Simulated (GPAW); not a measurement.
# O K-edge XANES of AlWO4 (Cmmm)

What does one-electron theory with a core hole give for the O K edge of AlWO4 (Cmmm)?

Method: X-ray absorption from dipole matrix elements to empty bands, plane-wave PAW LDA, without spin-orbit coupling, in GPAW 26.7.0.

Most raw output is cut from this account.

**1. Set-up**

The structure is orthorhombic, space group Cmmm (No. 65). Conventional cell: a = 6.343 Å, b = 6.643 Å, c = 2.822 Å, α = 90.00°, β = 90.00°, γ = 90.00°. Nearest to W lie 6 O at 1.91 to 2.01 Å. Nearest to Al lie 6 O at 1.89 Å. Nearest to O lie 1 Al at 1.89 Å and 2 W at 2.01 Å. Nearest to O lie 2 Al at 1.89 Å and 1 W at 1.91 Å. Farther neighbours and most contacts between anions are not listed.

**2. The field without a hole**

The ground state comes first: it tells whether the system has a gap, which decides how the excited electron is treated.

The input, scf.py:

```python
import numpy as np
from ase import Atoms
from ase.parallel import parprint, paropen
from gpaw import GPAW, PW, FermiDirac, Mixer, MixerDif, setup_paths
from gpaw.test import gen
setup_paths.insert(0, '.')
gen('O', name='nch1s', xcname='LDA', corehole=(1, 0, 0), write_xml=True)
from gpaw.mpi import world
world.barrier()

atoms = Atoms('WAlO4',
    cell=[[3.17173431, -3.32172528, 0],
     [3.17173431, 3.32172528, 0],
     [0, 0, 2.82216346]],
    scaled_positions=[[0, 0, 0.5],
     [0.5, 0.5, 0],
     [0.21529261, 0.78470739, 0],
     [0.78470739, 0.21529261, 0],
     [0.69829635, 0.69829635, 0.5],
     [0.30170365, 0.30170365, 0.5]],
    pbc=True)
atoms.calc = calc = GPAW(legacy_gpaw=True, mode=PW(500), xc='LDA', setups={2: 'nch1s'},
    kpts={'size': (6, 6, 9), 'gamma': True}, occupations=FermiDirac(0.05),
    charge=0, mixer=Mixer(0.1, 5, 50), maxiter=150,
    convergence={'density': 0.0001}, txt='scf.txt')
energy = atoms.get_potential_energy() + calc.get_reference_energy()
ef = calc.get_fermi_level()
out = dict(energy=energy, fermi=ef, forces=atoms.get_forces().tolist())
parprint(f'all-electron energy {energy:.4f} eV, Fermi level {ef:.4f} eV')
ev = np.array([[calc.get_eigenvalues(k, s) for k in range(len(calc.get_ibz_k_points()))] for s in range(calc.get_number_of_spins())])
out['homo'], out['lumo'], out['counts'] = ev[ev < ef].max(), ev[ev > ef].min(), sorted(set((ev < ef).sum((0, 2)).tolist()))
out['filled'] = (ev[:, 0] < ef).sum(1).tolist()
import json
with paropen('out.json', 'w') as f:
    json.dump(out, f)
```

Run with:

```bash
$ OMP_NUM_THREADS=1 mpirun -n 4 gpaw python scf.py
```

Run time: 13 s. Hardware: 4 MPI ranks of Arm Neoverse V2, shared host; peak memory 0.21 GiB.

The mesh shows no gap, so the system is treated as a metal and the core electron is put at the Fermi level (neutral cell).

**3. Spectrum without a core hole, O atom 3**

Without a hole the spectrum is the empty density of states of the right symmetry on the absorber, weighted by matrix elements. It needs only the small cell and serves as the baseline. The data set with a hole of occupation 0 only carries the core orbital.

The absorber has 1 Al at 1.89 Å and 2 W at 2.01 Å (distorted trigonal planar, site symmetry m2m).

The input, xas.py:

```python
import numpy as np
from ase import Atoms
from ase.parallel import parprint, paropen
from gpaw import GPAW, PW, FermiDirac, Mixer, MixerDif, setup_paths
from gpaw.test import gen
setup_paths.insert(0, '.')
gen('O', name='nch1s', xcname='LDA', corehole=(1, 0, 0), write_xml=True)
from gpaw.mpi import world
world.barrier()

atoms = Atoms('WAlO4',
    cell=[[3.17173431, -3.32172528, 0],
     [3.17173431, 3.32172528, 0],
     [0, 0, 2.82216346]],
    scaled_positions=[[0, 0, 0.5],
     [0.5, 0.5, 0],
     [0.21529261, 0.78470739, 0],
     [0.78470739, 0.21529261, 0],
     [0.69829635, 0.69829635, 0.5],
     [0.30170365, 0.30170365, 0.5]],
    pbc=True)
atoms.calc = calc = GPAW(legacy_gpaw=True, mode=PW(500), xc='LDA', setups={2: 'nch1s'},
    kpts={'size': (8, 8, 12), 'gamma': True}, occupations=FermiDirac(0.1),
    charge=0, mixer=Mixer(0.1, 5, 50), maxiter=150,
    convergence={'density': 0.0001}, txt='scf.txt')
energy = atoms.get_potential_energy() + calc.get_reference_energy()
ef = calc.get_fermi_level()
out = dict(energy=energy, fermi=ef, forces=atoms.get_forces().tolist())
parprint(f'all-electron energy {energy:.4f} eV, Fermi level {ef:.4f} eV')
ev = np.array([[calc.get_eigenvalues(k, s) for k in range(len(calc.get_ibz_k_points()))] for s in range(calc.get_number_of_spins())])
out['homo'], out['lumo'], out['counts'] = ev[ev < ef].max(), ev[ev > ef].min(), sorted(set((ev < ef).sum((0, 2)).tolist()))
out['filled'] = (ev[:, 0] < ef).sum(1).tolist()

from ase.units import Ha
from gpaw.xas import dipole_matrix_elements
nb = int(calc.get_number_of_electrons() / 2) + 44
top = nb
nscf = calc.fixed_density(kpts={'size': (5, 5, 7), 'gamma': True},
    convergence={'eigenstates': 1.0}, txt='nscf.txt')
nscf.diagonalize_full_hamiltonian(nbands=nb)
cell = atoms.cell.array
ops = [cell.T @ U.T @ np.linalg.inv(cell.T) for U in nscf.wfs.kd.symmetry.op_scc]
E = np.arange(-25, 34, 0.1)
fwhm = np.interp(E, [4, 25], [0.9, 3.5])
Y, X, zero, highest = 0, 0, 1e9, 1e9
for spin in range(nscf.get_number_of_spins()):
    wfs = nscf.wfs
    A = dipole_matrix_elements(wfs.setups[2])
    eps = np.zeros((wfs.kd.nibzkpts, nb))
    d = np.zeros((3, A.shape[1], wfs.kd.nibzkpts, nb), complex)
    for kpt in wfs.kpt_u:
        if kpt.s == spin and 2 in kpt.P_ani:
            eps[kpt.k] = kpt.eps_n * Ha
            d[:, :, kpt.k] = (kpt.weight * wfs.nspins / 2) ** 0.5 * np.inner(A, kpt.P_ani[2])
    world.sum(eps)
    world.sum(d)
    T = np.einsum('amkn,bmkn->abkn', d, d.conj()).real
    T = sum(np.einsum('ai,ijkn,bj->abkn', R, T, R) for R in ops) / len(ops)
    empty = eps > ef
    zero, highest = min(zero, eps[empty].min()), min(highest, eps[:, top - 1].min())
    lines = [(eps, T, empty)] if spin == 0 else lines + [(eps, T, empty)]
for eps, T, empty in lines:
    f = np.einsum('aakn->akn', T).reshape(3, -1)
    x = eps.ravel() - zero
    w = np.interp(x, E, fwhm) / 2.35482
    g = np.exp(-0.5 * ((E[:, None] - x) / w) ** 2) / (w * (2 * np.pi) ** 0.5)
    Y = Y + (f * empty.ravel()) @ g.T
    X = X + (f * ~empty.ravel()) @ g.T
out.update(E=E.round(2).tolist(), xas=Y.tolist(), xes=X.tolist(), zero=zero, valid=highest - zero, nk=len(eps), nb=nb)
for i in range(0, len(E), 10):
    parprint(f'{E[i]:7.2f}', *(f'{v:10.3e}' for v in Y[:, i]))
import json
with paropen('out.json', 'w') as f:
    json.dump(out, f)
```

Run with:

```bash
$ OMP_NUM_THREADS=1 mpirun -n 4 gpaw python xas.py
```

Wall time 91 s (4 MPI ranks); peak memory 0.48 GiB.

The O K spectrum, O atom 3, no core hole (energy from the lowest empty level; intensity scaled to a mean of 1 over the first 20 eV; polarised curves are means over the symmetry-equivalent atoms):

```csv
E (eV),isotropic,ε ∥ x,ε ∥ y,ε ∥ z
-2.0,0.00,0.00,0.00,0.00
-1.4,0.00,0.00,0.00,0.00
-0.8,0.04,0.11,0.01,0.00
-0.2,0.58,1.39,0.19,0.16
0.4,1.50,2.90,0.88,0.73
1.0,1.24,2.66,0.59,0.48
1.6,0.93,2.30,0.18,0.30
2.2,0.63,0.88,0.18,0.82
2.8,0.14,0.08,0.06,0.28
3.4,0.03,0.00,0.02,0.06
4.0,0.45,0.03,0.34,0.98
4.6,1.60,0.10,1.43,3.26
5.2,1.64,0.10,2.15,2.66
5.8,1.05,0.10,1.49,1.55
6.4,0.75,0.23,0.86,1.18
7.0,0.68,0.56,0.80,0.67
7.6,0.73,0.90,0.83,0.46
8.2,0.74,0.96,0.82,0.45
8.8,0.87,0.83,1.21,0.55
9.4,1.18,0.89,1.81,0.85
10.0,1.40,1.13,1.86,1.22
10.6,1.58,1.51,1.69,1.55
11.2,1.99,1.94,2.07,1.96
11.8,2.40,2.11,2.86,2.24
12.4,2.37,1.78,3.27,2.06
13.0,1.88,1.19,2.81,1.65
13.6,1.34,0.75,1.84,1.44
14.2,1.00,0.62,0.98,1.39
14.8,0.80,0.65,0.51,1.26
15.4,0.66,0.65,0.33,1.00
16.0,0.54,0.58,0.29,0.76
16.6,0.47,0.47,0.32,0.62
17.2,0.45,0.40,0.37,0.56
17.8,0.46,0.41,0.45,0.52
18.4,0.49,0.48,0.53,0.47
19.0,0.53,0.58,0.57,0.43
19.6,0.55,0.67,0.57,0.42
20.2,0.56,0.75,0.52,0.42
20.8,0.56,0.82,0.45,0.41
21.4,0.55,0.87,0.39,0.40
22.0,0.54,0.90,0.36,0.37
22.6,0.52,0.87,0.35,0.35
23.2,0.49,0.79,0.37,0.33
23.8,0.46,0.67,0.40,0.31
24.4,0.42,0.54,0.44,0.29
25.0,0.41,0.44,0.50,0.28
25.6,0.40,0.37,0.58,0.27
26.2,0.41,0.33,0.65,0.26
26.8,0.43,0.33,0.70,0.26
27.4,0.44,0.34,0.73,0.26
28.0,0.46,0.38,0.72,0.26
28.6,0.47,0.43,0.70,0.28
29.2,0.50,0.50,0.68,0.32
29.8,0.55,0.56,0.70,0.39
30.4,0.63,0.63,0.76,0.49
31.0,0.73,0.70,0.87,0.63
31.6,0.85,0.77,0.99,0.78
```

Main maxima below 24 eV (height): 0.5 eV (1.54), 4.9 eV (1.81), 12.1 eV (2.46) and 20.4 eV (0.56). A K edge sees empty p states; the first features are O p mixed into the empty d states of the W neighbours, and the broad ones above probably into the cations' higher empty bands.

The same matrix elements for filled bands give the O K emission of O atom 3 (ground-state approximation; energy from the lowest empty level, largest value 1):

```csv
E (eV),emission
-24.00,0.00
-23.25,0.00
-22.50,0.00
-21.75,0.00
-21.00,0.00
-20.25,0.00
-19.50,0.00
-18.75,0.00
-18.00,0.00
-17.25,0.00
-16.50,0.00
-15.75,0.00
-15.00,0.00
-14.25,0.00
-13.50,0.00
-12.75,0.00
-12.00,0.00
-11.25,0.00
-10.50,0.01
-9.75,0.09
-9.00,0.25
-8.25,0.45
-7.50,0.59
-6.75,0.71
-6.00,0.67
-5.25,0.86
-4.50,0.79
-3.75,0.99
-3.00,0.58
-2.25,0.11
-1.50,0.07
-0.75,0.10
0.00,0.02
0.75,0.00
1.50,0.00
2.25,0.00
3.00,0.00
```

Emission maxima: -6.6 eV (0.73), -5.0 eV (0.88) and -3.6 eV (1.00).

**4. Spectrum without a core hole, O atom 5**

The absorber has 2 Al at 1.89 Å and 1 W at 1.91 Å (distorted trigonal planar, site symmetry 2mm).

Edit xas.py of step 3 so:

```diff
@@ -21,3 +21,3 @@
     pbc=True)
-atoms.calc = calc = GPAW(legacy_gpaw=True, mode=PW(500), xc='LDA', setups={2: 'nch1s'},
+atoms.calc = calc = GPAW(legacy_gpaw=True, mode=PW(500), xc='LDA', setups={4: 'nch1s'},
     kpts={'size': (8, 8, 12), 'gamma': True}, occupations=FermiDirac(0.1),
@@ -47,3 +47,3 @@
     wfs = nscf.wfs
-    A = dipole_matrix_elements(wfs.setups[2])
+    A = dipole_matrix_elements(wfs.setups[4])
     eps = np.zeros((wfs.kd.nibzkpts, nb))
@@ -51,5 +51,5 @@
     for kpt in wfs.kpt_u:
-        if kpt.s == spin and 2 in kpt.P_ani:
+        if kpt.s == spin and 4 in kpt.P_ani:
             eps[kpt.k] = kpt.eps_n * Ha
-            d[:, :, kpt.k] = (kpt.weight * wfs.nspins / 2) ** 0.5 * np.inner(A, kpt.P_ani[2])
+            d[:, :, kpt.k] = (kpt.weight * wfs.nspins / 2) ** 0.5 * np.inner(A, kpt.P_ani[4])
     world.sum(eps)
```

Wall time 91 s (4 MPI ranks); peak memory 0.48 GiB; 6 min of CPU time.

The O K spectrum, O atom 5, no core hole (energy from the lowest empty level; intensity scaled to a mean of 1 over the first 20 eV; polarised curves are means over the symmetry-equivalent atoms):

```csv
E (eV),isotropic,ε ∥ x,ε ∥ y,ε ∥ z
-2.0,0.00,0.00,0.00,0.00
-1.0,0.00,0.00,0.00,0.01
0.0,0.46,0.03,0.63,0.74
1.0,1.65,0.03,3.01,1.93
2.0,0.39,0.03,1.01,0.12
3.0,0.01,0.01,0.02,0.00
4.0,0.09,0.13,0.11,0.04
5.0,0.51,0.69,0.50,0.33
6.0,0.59,1.35,0.17,0.25
7.0,0.58,0.94,0.18,0.63
8.0,0.82,0.71,0.35,1.40
9.0,1.31,0.89,1.14,1.89
10.0,1.81,1.81,1.47,2.15
11.0,2.16,2.66,1.83,2.00
12.0,2.91,3.06,2.76,2.89
13.0,2.50,3.08,1.97,2.45
14.0,1.59,2.63,0.92,1.23
15.0,0.88,1.48,0.52,0.64
16.0,0.46,0.66,0.41,0.31
17.0,0.32,0.36,0.41,0.21
18.0,0.34,0.30,0.45,0.27
19.0,0.43,0.35,0.52,0.40
20.0,0.49,0.41,0.55,0.52
21.0,0.50,0.41,0.51,0.56
22.0,0.47,0.41,0.47,0.55
23.0,0.50,0.44,0.49,0.56
24.0,0.58,0.49,0.58,0.67
25.0,0.70,0.54,0.70,0.84
26.0,0.78,0.56,0.80,0.97
27.0,0.79,0.54,0.84,0.97
28.0,0.73,0.49,0.80,0.89
29.0,0.64,0.43,0.68,0.82
30.0,0.57,0.39,0.55,0.78
31.0,0.55,0.39,0.51,0.75
32.0,0.57,0.44,0.55,0.73
```

Main maxima below 24 eV (height): 0.9 eV (1.70) and 12.2 eV (2.94). 

The same matrix elements for filled bands give the O K emission of O atom 5 (ground-state approximation; energy from the lowest empty level, largest value 1):

```csv
E (eV),emission
-24.00,0.00
-23.25,0.00
-22.50,0.00
-21.75,0.00
-21.00,0.00
-20.25,0.00
-19.50,0.00
-18.75,0.00
-18.00,0.00
-17.25,0.00
-16.50,0.00
-15.75,0.00
-15.00,0.00
-14.25,0.00
-13.50,0.00
-12.75,0.00
-12.00,0.00
-11.25,0.00
-10.50,0.01
-9.75,0.11
-9.00,0.27
-8.25,0.32
-7.50,0.37
-6.75,0.44
-6.00,0.53
-5.25,0.72
-4.50,0.96
-3.75,1.00
-3.00,0.56
-2.25,0.09
-1.50,0.01
-0.75,0.01
0.00,0.00
0.75,0.00
1.50,0.00
2.25,0.00
3.00,0.00
```

Emission maxima: -3.8 eV (1.00).

**5. Supercell without a hole, the energy reference**

The photon energy needs a difference of total energies, so the cell and mesh of the coming hole run are first run without a hole.

The input, scf.py:

```python
import numpy as np
from ase import Atoms
from ase.parallel import parprint, paropen
from gpaw import GPAW, PW, FermiDirac, Mixer, MixerDif, setup_paths
from gpaw.test import gen
setup_paths.insert(0, '.')
gen('O', name='nch1s', xcname='LDA', corehole=(1, 0, 0), write_xml=True)
from gpaw.mpi import world
world.barrier()

atoms = Atoms('W5Al5O20',
    cell=[[0, 6.64345056, 0],
     [-6.34346862, 0, 2.82216346],
     [3.17173431, -3.32172528, 5.64432692]],
    scaled_positions=[[0.1, 0.1, 0.2],
     [0.3, 0.3, 0.6],
     [0.7, 0.7, 0.4],
     [0.5, 0.5, 0],
     [0.9, 0.9, 0.8],
     [0.1, 0.6, 0.2],
     [0.3, 0.8, 0.6],
     [0.7, 0.2, 0.4],
     [0.5, 0, 0],
     [0.9, 0.4, 0.8],
     [0.38470739, 0.6, 0.2],
     [0.58470739, 0.8, 0.6],
     [0.98470739, 0.2, 0.4],
     [0.78470739, 0, 0],
     [0.18470739, 0.4, 0.8],
     [0.81529261, 0.6, 0.2],
     [0.01529261, 0.8, 0.6],
     [0.41529261, 0.2, 0.4],
     [0.21529261, 0, 0],
     [0.61529261, 0.4, 0.8],
     [0.23965927, 0.54136292, 0.47931854],
     [0.43965927, 0.74136292, 0.87931854],
     [0.83965927, 0.14136292, 0.67931854],
     [0.63965927, 0.94136292, 0.27931854],
     [0.03965927, 0.34136292, 0.07931854],
     [0.16034073, 0.85863708, 0.32068146],
     [0.36034073, 0.05863708, 0.72068146],
     [0.76034073, 0.45863708, 0.52068146],
     [0.56034073, 0.25863708, 0.12068146],
     [0.96034073, 0.65863708, 0.92068146]],
    pbc=True)
atoms.calc = calc = GPAW(legacy_gpaw=True, mode=PW(500), xc='LDA', setups={10: 'nch1s'},
    kpts={'size': (3, 3, 3), 'gamma': True}, occupations=FermiDirac(0.1),
    charge=0, mixer=Mixer(0.1, 5, 50), maxiter=150,
    convergence={'density': 0.0001}, txt='scf.txt')
energy = atoms.get_potential_energy() + calc.get_reference_energy()
ef = calc.get_fermi_level()
out = dict(energy=energy, fermi=ef, forces=atoms.get_forces().tolist())
parprint(f'all-electron energy {energy:.4f} eV, Fermi level {ef:.4f} eV')
ev = np.array([[calc.get_eigenvalues(k, s) for k in range(len(calc.get_ibz_k_points()))] for s in range(calc.get_number_of_spins())])
out['homo'], out['lumo'], out['counts'] = ev[ev < ef].max(), ev[ev > ef].min(), sorted(set((ev < ef).sum((0, 2)).tolist()))
out['filled'] = (ev[:, 0] < ef).sum(1).tolist()
import json
with paropen('out.json', 'w') as f:
    json.dump(out, f)
```

Run with:

```bash
$ OMP_NUM_THREADS=1 mpirun -n 4 gpaw python scf.py
```

Run time: 2.4 min. Hardware: 4 MPI ranks; peak memory 0.51 GiB.

Reference energy: -2266303.529 eV with the cores included.

[end of part 1 of 2]

[Logs are printed without paths, hosts, clocks, repeated set-up lines and the standing remarks that a program may print on its own settings, such as how far it seeks lower states.]

[Hosts, paths, dates, database ids (printed as entryN), source tags and the programs' standing remarks are cut or masked in the printed files.]

[Lists of maxima count a maximum above −3 eV only where it reaches 4 % of the highest in the window and stands out from its surroundings by 2 % of it (1.5 % where it reaches 55 %); shoulders and weaker maxima are passed over, and of the rest the first, up to two pre-edge ones and the few strongest are named.]
